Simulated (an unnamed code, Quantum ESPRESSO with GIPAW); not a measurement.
# 19F and 115In NMR of InF3, calculated, part 2 of 2

The task is to compute NMR shifts of InF3 site by site and to simulate its spectra.

Solid-state NMR of this phase has given these values. 19F isotropic shift -209.2 ppm, in “NMR shieldings from density functional perturbation theory: GIPAW versus all-electron calculations” (2016; arXiv:1609.03770), quoting earlier work. 19F isotropic shift -206.2 ppm, in “NMR parameters in alkali, alkaline earth and rare earth fluorides from first principle calculations” (2011; arXiv:1105.1645), quoting earlier work. Shifts are on the scales named with the reference lines below.

Quantum ESPRESSO with GIPAW; PBEsol.

So far. Step 3 (Magnetic response): An axis of order three or more runs through In, so two principal values coincide and the skew is ±1. In this run the largest span is that of F (site symmetry 2), with principal values 306.1, 316.2 and 399.1 ppm.

**4. Field gradients**

Level of this step: DFT, PBEsol, plane-wave PAW, default files, scalar-relativistic, field gradients (unnamed code).

115In has a quadrupole moment, which couples to the field gradient and broadens the lines. The gradient is a property of the ground-state density and needs no response; it is taken from a second code that counts the whole PAW charge. C_Q = eQV_zz/h, with Q = 0.772 barn for 115In.

This step: DFT, PBEsol, plane-wave PAW, default files (PAW set soft_2), scalar-relativistic, field gradients (unnamed code), on the same atoms.

input.yaml reads:

```yaml
crystal:
  lattice:
    - [2.70515, 1.5618190807, 4.7925]
    - [-2.70515, 1.5618190807, 4.7925]
    - [0.0, -3.1236381614, 4.7925]
  atoms:
    - { symbol: In, position: [0.0, 0.0, 0.0] }
    - { symbol: In, position: [0.5, 0.5, 0.5] }
    - { symbol: F, position: [0.8762758245, 0.25, 0.6237241755] }
    - { symbol: F, position: [0.25, 0.6237241755, 0.8762758245] }
    - { symbol: F, position: [0.6237241755, 0.8762758245, 0.25] }
    - { symbol: F, position: [0.1237241755, 0.75, 0.3762758245] }
    - { symbol: F, position: [0.75, 0.3762758245, 0.1237241755] }
    - { symbol: F, position: [0.3762758245, 0.1237241755, 0.75] }
kpoints:
  mp_grid: { grid: [5, 5, 5] }
scf:
  occupations: { method: fixed }
hamiltonian:
  xc: pbesol
  pseudopotentials: { kind: paw, frozen_core: stored }
output:
  forces: false
  stress: false
  efg: { quadrupole_moments_barn: { In: 0.772 } }
```

Command:

```bash
dft run input.yaml --threads 4 --pin off --max-ram 8192MiB --backend cpu --events-out ev --progress --plain --runs-dir out
```

The program printed:

```text
[... set-up, SCF cycles and energies left out ...]
--- PAW observables at the nuclei: V_zz in 10²¹ V/m², potentials from the cell's mean, atoms counted from 1 ---
  atom   1  In V_zz =    -0.380217   η = 0.0000   by run symmetry: allowed   C_q = -7.0975 MHz
  atom   2  In V_zz =    -0.380217   η = 0.0000   by run symmetry: allowed   C_q = -7.0975 MHz
  atom   3  F  V_zz =   +13.348989   η = 0.2685   by run symmetry: allowed
  atom   4  F  V_zz =   +13.348989   η = 0.2685   by run symmetry: allowed
  atom   5  F  V_zz =   +13.348989   η = 0.2685   by run symmetry: allowed
  atom   6  F  V_zz =   +13.348989   η = 0.2685   by run symmetry: allowed
  atom   7  F  V_zz =   +13.348989   η = 0.2685   by run symmetry: allowed
  atom   8  F  V_zz =   +13.348989   η = 0.2685   by run symmetry: allowed
[the lines on potentials at the nuclei are left out]
```

Wall time 1.8 s (4 threads of Arm Neoverse N1, shared host); peak memory 0.44 GiB; 6.3 s of CPU time.

Among nuclei of half-integer spin the second-order effect is largest for 115In on In (spin 9/2, C_Q -7.10 MHz): at 9.4 T it moves the centre of gravity of the MAS line by -9.0 ppm from δ_iso, and by a quarter of that at twice the field, by δ_Q = −(3/40)(C_Q/ν0)²(1 + η²/3)[I(I+1) − 3/4]/[I²(2I−1)²] × 10⁶ ppm with ν0 = 88.2 MHz.

**5. From shieldings to shifts**

Spectra are read against a reference compound, and shifts rise as shieldings fall. A slope other than one corrects for the functional's tendency to overstate or understate differences of shielding.

Reference lines, from the same functional and files: 19F: δ = (89.4 − σ) / 1.274, zero at CFCl3, fitted to 13 measured values, from BaF2, BaLiF3, CdF2, K3YF6, KF, LiF, MgF2, NaF and YF3 and others, with a scatter of 6.7 ppm r.m.s. (this compound left out) (CaF2, LaF3 and ScF3 fall off this line, as semilocal functionals put their cations' empty d or f shells too low, and are left out), on σ without the shape term. Kinds of site that fitted badly were split off after the misses were seen, so the scatter is that of the points kept.

Covalently bonded atoms count as neighbours within 1.18 times the sum of their radii. Otherwise a cation's neighbours lie within 1.2 times its shortest bond (1.3 for large cations, each anion's radius taken off where they differ), and an anion's are the cations that count it.

| site | atom no. | atoms in cell | surroundings | bonds (Å) | δ_iso (ppm) | C_Q (MHz) | η_Q |
| --- | --- | --- | --- | --- | --- | --- | --- |
| In | 1 | 2 | InF6 | 2.084 | - | -7.10 | 0.00 |
| F | 3 | 6 | bound to In2 | 2.084 | -197.1 | - | - |

Simulated spectrum: 19F MAS at 60 kHz, 14.1 T (565.1 MHz), lines broadened by 2 ppm; rigid lattice, with dipolar and J couplings left out. Its lines over 1.5 % of the strongest:

| δ (ppm) | area |
| --- | --- |
| -197.1 | 1.00 |

Simulated spectrum: 115In fast MAS, 9.4 T (88.2 MHz), central transition to second order, lines broadened by 3 ppm; the axis counts ppm from the isotropic position of In, as −Δσ; rigid lattice, with dipolar and J couplings and satellite transitions left out.

```csv
offset (ppm),intensity
9.6,0.00
8.2,0.00
6.8,0.01
5.4,0.01
4.1,0.01
2.7,0.02
1.3,0.03
0.0,0.05
-1.3,0.21
-2.7,0.67
-4.0,0.99
-4.2,1.00
-5.4,0.89
-6.8,0.73
-8.2,0.66
-9.5,0.65
-10.9,0.70
-12.3,0.81
-13.0,0.84
-13.5,0.81
-14.9,0.48
-16.3,0.21
-17.6,0.13
-19.0,0.11
-20.4,0.10
-21.8,0.07
-23.0,0.04
-24.4,0.01
-25.8,0.01
-27.1,0.00
-28.5,0.00
-29.9,0.00
-31.2,0.00
-32.6,0.00
-34.0,0.00
-35.2,0.00
```

Most prominent maxima (ppm: height): -4.2: 1.00, -13.0: 0.84.

**6. What the settings change**

Each row names what was changed: the structure as given shows what the relaxation did; another functional shows how far the paramagnetic term hangs on the exchange-correlation form; another cutoff tests the basis; another mesh tests the sampling of the zone.

Changes of σ_iso (ppm) against the run above (PBEsol, cutoffs 55 and 330 Ry, mesh 5×5×5). A run is marked as doubtful where the f-sum miss passes 0.015 electrons, or that much for each three atoms in larger cells (with Tl, Pb, Hg, Bi or Sn a third of that, or a mesh spacing over 0.26 Å⁻¹), or where the susceptibility is unphysically large.

| run | f-sum miss | In | F |
| --- | --- | --- | --- |
| structure as given | 0.017 | -38.2 | +12.7 |
| LDA | 0.016 | -52.2 | -9.5 |
| cutoffs 40 and 320 Ry (marked) | 0.087 | -1.3 | -0.0 |
| mesh 3×3×3 (coarse on purpose) | 0.022 | -1.3 | -3.0 |

The largest move is -52.2 ppm, on In, from LDA.

**7. Calculated and measured**

| quantity | site | measured | calculated | difference |
| --- | --- | --- | --- | --- |
| 19F isotropic shift (ppm) | F | -209.2 | -197.1 | +12.1 |
| 19F isotropic shift (ppm) | F | -206.2 | -197.1 | +9.1 |

**8. Outcome**

| Property | Result |
| --- | --- |
| 19F shift | -197.1 ppm |
| 115In shielding without shape term | 3618 ppm |
| 115In size of C_Q | 7.10 MHz |

**Reading.** 19F has one site (bound to In2), with isotropic shift -197.1 ppm. Verdict on the shifts: 19F fair, missed by 12.1 ppm at most, 1.8 times the scatter of its line. A finer mesh and a higher cutoff were not carried through on these files. The run with mesh 3×3×3 is off by 3.0 ppm on F. The largest change with the functional is 52.2 ppm in absolute shielding; part of that drops out once each functional has its own reference line. Spin-orbit coupling is missing, which matters for In and for the light atoms bound to such centres; it can also move field gradients at such atoms, by some per cent and up to a factor of two. The scalar-relativistic files are used with non-relativistic response operators, which weighs most on the heavy atoms' own shieldings. This build of gipaw.x prints that it is not audited and that its numbers are no references by themselves. It also reports spline_ps as false although the input sets it; why was not traced. The field gradients use PAW files made for PBE. Without spin-orbit coupling, gradients at and beside the heavy atoms are unsure.

[Banner, clock, file and message-heading lines were taken out of the pw.x and gipaw.x logs.]

[Logs are printed without paths, hosts, clocks, repeated set-up lines and the standing remarks that a program may print on its own settings, such as how far it seeks lower states.]

[Hosts, paths, dates, database ids (printed as entryN), source tags and the programs' standing remarks are cut or masked in the printed files.]

[Where no reference line passes its bar on scatter, no shift is given, so a measured shift of this compound may stand uncompared.]

[This study's Quantum ESPRESSO runs used a patched development version (8.0dev).]
